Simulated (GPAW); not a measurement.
# Dielectric function and optical constants of TlBr

Aim: the dielectric function of TlBr, and the optical constants that follow from it.

Method: DFT, PBE, plane-wave PAW (GPAW data sets), scalar-relativistic, RPA, optical limit, in GPAW 26.7.0.

### Step 1. The structure

It takes space group Pm-3m (No. 221, cubic). Conventional cell: a = 3.980 Å, b = 3.980 Å, c = 3.980 Å, α = 90.00°, β = 90.00°, γ = 90.00°. Nearest to Tl lie 8 Br at 3.45 Å. Br has 8 Tl at 3.45 Å nearest. Farther neighbours and most contacts between anions are not listed.

As a file:

```cif
data_structure
_symmetry_space_group_name_H-M 'Pm-3m'
_symmetry_Int_Tables_number 221
_cell_length_a 3.9800
_cell_length_b 3.9800
_cell_length_c 3.9800
_cell_angle_alpha 90.000
_cell_angle_beta 90.000
_cell_angle_gamma 90.000
_cell_volume 63.04
loop_
_atom_site_label
_atom_site_type_symbol
_atom_site_symmetry_multiplicity
_atom_site_Wyckoff_symbol
_atom_site_fract_x
_atom_site_fract_y
_atom_site_fract_z
_atom_site_occupancy
Tl1 Tl 1 a 0.00000 0.00000 0.00000 1
Br1 Br 1 b 0.50000 0.50000 0.50000 1
```

### Step 2. Dielectric function, RPA

Local fields let the induced charge screen the field inside the cell, which as a rule lowers ε, most along directions where the density is uneven.

File df.py:

```python
from gpaw.response.df import DielectricFunction

df = DielectricFunction('full.gpw', frequencies={'type': 'nonlinear', 'domega0': 0.03, 'omega2': 8},
                        ecut=50,
                        eta=0.15,
                        nbands=40,
                        txt='df.txt')
for direction in ['x', 'z']:
    df.get_dielectric_function(xc='RPA', direction=direction, filename=f'df_{direction}.csv')
```

Run with:

```console
> OMP_NUM_THREADS=1 python df.py
```

Numbers of over 12 decimals in the logs are rounded to 6 here.

The log of the run:

```text
Using integrator: PointIntegrator
NonLinearFrequencyDescriptor(from 0.000 to 48.709 eV, 462 points)
Nonperiodic BCs:  [False False False]
Using integrator: PointIntegrator
NonLinearFrequencyDescriptor(from 0.000 to 48.709 eV, 462 points)
Nonperiodic BCs:  [False False False]

Calculating chi0 body with:
    Ground state adapter containing:
    Number of spins: 1
    Number of kpoints: 729
    Number of irreducible kpoints: 35
    Number of completely occupied states: 10
    Number of partially occupied states: 10

    Linear response parametrization:
    q_c: [0.0, 0.0, 0.0]
    Number of frequency points: 462
    Planewave cutoff: 50.0
    Number of bands: 40
    Number of planewaves: 57
    Broadening (eta): 0.15

Integrating chi0 body.

Symmetries of q_c:
    Direct symmetries (Uq -> q): 48
    Indirect symmetries (TUq -> q): 0
In total 48 allowed symmetries.

35 groups of equivalent kpoints. 95.198903% reduction.

Integral kind: spectral function

Calculating chi0 optical extensions with:
    Ground state adapter containing:
    Number of spins: 1
    Number of kpoints: 729
    Number of irreducible kpoints: 35
    Number of completely occupied states: 10
    Number of partially occupied states: 10

    Linear response parametrization:
    Number of frequency points: 462
    Planewave cutoff: 50.0
    Number of bands: 40
    Number of planewaves: 57
    Broadening (eta): 0.15
Integrating chi0 head and wings.

Symmetries of q_c:
    Direct symmetries (Uq -> q): 48
    Indirect symmetries (TUq -> q): 0
In total 48 allowed symmetries.

35 groups of equivalent kpoints. 95.198903% reduction.

Integral kind: spectral function wings
```

The job ended after 9.1 s (1 thread of Arm Neoverse V1, shared host; peak memory 0.29 GiB).

Numbers from this step:

```
electronic dielectric constant ε∞, mean over x, y and z (by symmetry where fewer were run) : 5.627
main peak of Im epsilon, first axis                                                        : 4.835 eV
```

Values under the direct gap are tails of Lorentzian lines. Table of Im ε, E ∥ x or z by photon energy; read off at these points:

photon energy (eV), Im ε, E ∥ x or z and a bar:
```
    0.000        0.0 
    0.250        0.0 
    0.500        0.0 
    0.750        0.1 
    1.000        0.1 
    1.250        0.1 
    1.500        0.2 
    1.750        0.3 #
    2.000        0.6 ##
    2.250        0.8 ##
    2.500        1.6 ####
    2.750        2.1 ######
    3.000        2.5 #######
    3.250        3.0 ########
    3.500        3.9 ###########
    3.750        4.7 #############
    4.000        6.5 ##################
    4.250        7.6 #####################
    4.500        7.7 #####################
    4.750       10.4 #############################
    4.840       10.9 ##############################
    5.000        9.7 ###########################
    5.250        7.1 ####################
    5.500        7.0 ###################
    5.750        5.3 ###############
    6.000        4.6 #############
    6.250        3.9 ###########
    6.500        3.9 ###########
    6.750        3.6 ##########
    7.000        3.3 #########
    7.250        3.2 #########
    7.500        2.3 ######
    7.750        1.6 #####
    8.000        1.3 ###
    8.250        1.4 ####
    8.500        2.1 ######
    8.750        2.0 ######
    9.000        1.9 #####
    9.250        1.8 #####
    9.500        2.3 ######
    9.549        2.4 #######
    9.750        2.0 ######
   10.000        2.1 ######
   10.250        1.8 #####
   10.500        1.1 ###
   10.750        1.1 ###
   11.000        1.2 ###
   11.250        1.2 ###
   11.500        1.2 ###
   11.750        1.3 ####
   12.000        1.0 ###
   12.250        0.9 ##
   12.500        1.0 ###
   12.750        1.0 ###
   13.000        0.9 ###
   13.250        1.0 ###
   13.500        1.3 ####
   13.750        1.4 ####
```

The Re ε, E ∥ x or z by photon energy:

```
photon energy (eV)  Re ε, E ∥ x or z
               0.0              5.63
               0.5              5.68
               1.0              5.87
               1.5              6.25
               2.0              6.98
               2.5              7.95
               3.0              7.83
               3.5              8.17
               4.0              8.23
               4.5              5.79
               5.0             0.754
               5.5            -0.678
               6.0            -0.410
               6.5            -0.102
               7.0            -0.419
               7.5             -1.03
               8.0           -0.0894
               8.5             0.692
               9.0             0.427
               9.5             0.585
              10.0             0.156
              10.5            -0.221
              11.0             0.294
              11.5             0.465
              12.0             0.204
              12.5             0.588
              13.0             0.646
              13.5             0.799
```

The loss function −Im 1/ε at q → 0, E ∥ x or z has structure finer than the step of the table below, so its rows give means over 0.5 eV, whole bins alone (the curve runs from 0 to 14.0 eV). Peaks (eV: height): 8.09: 0.810, 10.59: 0.999, 12.02: 1.01.

Values under the direct gap are tails of Lorentzian lines. Table of loss function −Im 1/ε at q → 0, E ∥ x or z by energy loss; means over each step:

```
energy loss (eV)  loss function −Im 1/ε at q → 0, E ∥ x or z
             0.5                                     0.00109
             1.0                                     0.00235
             1.5                                     0.00434
             2.0                                      0.0120
             2.5                                      0.0254
             3.0                                      0.0394
             3.5                                      0.0481
             4.0                                      0.0618
             4.5                                      0.0800
             5.0                                       0.104
             5.5                                       0.150
             6.0                                       0.208
             6.5                                       0.258
             7.0                                       0.287
             7.5                                       0.362
             8.0                                       0.695
             8.5                                       0.456
             9.0                                       0.508
             9.5                                       0.447
            10.0                                       0.490
            10.5                                       0.809
            11.0                                       0.794
            11.5                                       0.730
            12.0                                       0.931
            12.5                                       0.792
            13.0                                       0.694
            13.5                                       0.572
```

Values under the direct gap are tails of Lorentzian lines. Table of Im ε, E ∥ x or z by photon energy; read off at these points:

```
photon energy (eV)  without local fields  with local fields
              0.00                     0                  0
              0.50                0.0410             0.0349
              1.00                0.0937             0.0802
              1.50                 0.190              0.164
              2.00                 0.702              0.622
              2.50                  1.80               1.59
              3.00                  2.79               2.47
              3.50                  4.59               3.93
              4.00                  7.89               6.50
              4.50                  9.75               7.70
              4.79                  13.5               10.7
              4.84                  13.4               10.9
              5.00                  11.5               9.68
              5.50                  8.16               7.01
              6.00                  5.65               4.59
              6.50                  4.83               3.92
              7.00                  3.95               3.32
              7.50                  2.65               2.33
              8.00                  1.94               1.26
              8.50                  3.02               2.14
              9.00                  2.61               1.90
              9.50                  3.29               2.29
             10.00                  2.53               2.07
             10.50                  1.13               1.05
             11.00                  1.47               1.20
             11.50                  1.33               1.23
             12.00                  1.32              0.956
             12.50                  1.41              0.953
             13.00                  1.36              0.939
             13.50                  1.95               1.31
```

The reflectivity at normal incidence, E ∥ x or z has structure finer than the step of the table below, so its rows give means over 0.25 eV, whole bins alone (the curve runs from 0 to 14.0 eV). Peaks (eV: height): 4.981: 40.2, 7.381: 35.3, 8.704: 17.9, 10.306: 28.4, 11.866: 15.5.

Reflectivity at normal incidence, E ∥ x or z against photon energy; means over each step:

photon energy (eV), reflectivity at normal incidence, E ∥ x or z (%) and a bar from the least value:
```
     0.25       16.6 #########
     0.50       16.7 ##########
     0.75       17.0 ##########
     1.00       17.3 ##########
     1.25       17.7 ##########
     1.50       18.4 ###########
     1.75       19.3 ############
     2.00       20.3 #############
     2.25       21.0 #############
     2.50       23.0 ###############
     2.75       22.6 ###############
     3.00       23.7 ################
     3.25       24.2 ################
     3.50       26.2 ##################
     3.75       27.4 ###################
     4.00       30.3 #####################
     4.25       31.4 ######################
     4.50       31.7 #######################
     4.75       36.8 ###########################
     5.00       40.1 ##############################
     5.25       37.4 ############################
     5.50       38.1 ############################
     5.75       37.4 ############################
     6.00       32.9 ########################
     6.25       33.6 ########################
     6.50       28.8 ####################
     6.75       31.8 #######################
     7.00       29.4 #####################
     7.25       33.5 ########################
     7.50       34.3 #########################
     7.75       32.3 #######################
     8.00       19.5 ############
     8.25       10.4 ####
     8.50       14.5 ########
     8.75       17.0 ##########
     9.00       15.0 ########
     9.25       14.2 #######
     9.50       16.2 #########
     9.75       19.8 ############
    10.00       19.3 ############
    10.25       26.6 ##################
    10.50       22.2 ##############
    10.75       12.9 ######
    11.00       12.2 ######
    11.25       11.5 #####
    11.50       10.6 ####
    11.75       14.3 #######
    12.00       12.6 ######
    12.25        8.3 ##
    12.50        7.0 #
    12.75        7.1 #
    13.00        6.2 
    13.25        5.9 
    13.50        8.1 ##
    13.75       10.7 ####
```

From ε follow the optical constants at some laser and lamp lines:

```
wavelength (nm)     n      k  R (%)     1/α
            633  2.63  0.100   20.3  504 nm
            532  2.73  0.153   21.6  277 nm
            405  2.85  0.489   24.3   66 nm
            365  2.91  0.569   25.4   51 nm
            308  3.05  1.107   30.8   22 nm
            248  2.29  2.117   40.2  9.3 nm
            193  1.31  1.378   27.6   11 nm
```

Below the direct gap, k and the depth come from the tails of the Lorentzian lines, not from transitions.

### Step 3. Results

```json
{
 "electronic dielectric constant ε∞, mean over x, y and z (by symmetry where fewer were run) (RPA)": "5.63",
 "main peak of Im epsilon, first axis": "4.84 eV"
}
```

What this shows: At this level (PBE, RPA) TlBr has ε∞ = 5.63 and n = 2.40 at 1550 nm, and Im ε peaks at 4.8 eV. Local fields change the static value along x from 6.49 to 5.63 (-13 %). Distinct maxima of Im ε, read by a parabola through the highest points, lie at 4.84 eV (11), 6.59 eV (4.1) and 9.58 eV (2.4). Excitons and phonon-assisted transitions are missing; PBE gaps are as a rule too small, which pulls the onset down and ε∞ up, while the missing spin-orbit coupling works the other way with such heavy atoms. Spin-orbit coupling is left out although heavy atoms are present. The sum runs over mesh points, so small or evenly spaced maxima can still be ripples of the mesh.

[Machine, clock and banner lines and Python warnings are left out of the logs.]

[Logs are printed without paths, hosts, clocks, repeated set-up lines and the standing remarks that a program may print on its own settings, such as how far it seeks lower states.]

[Hosts, paths, dates, database ids (printed as entryN), source tags and the programs' standing remarks are cut or masked in the printed files.]
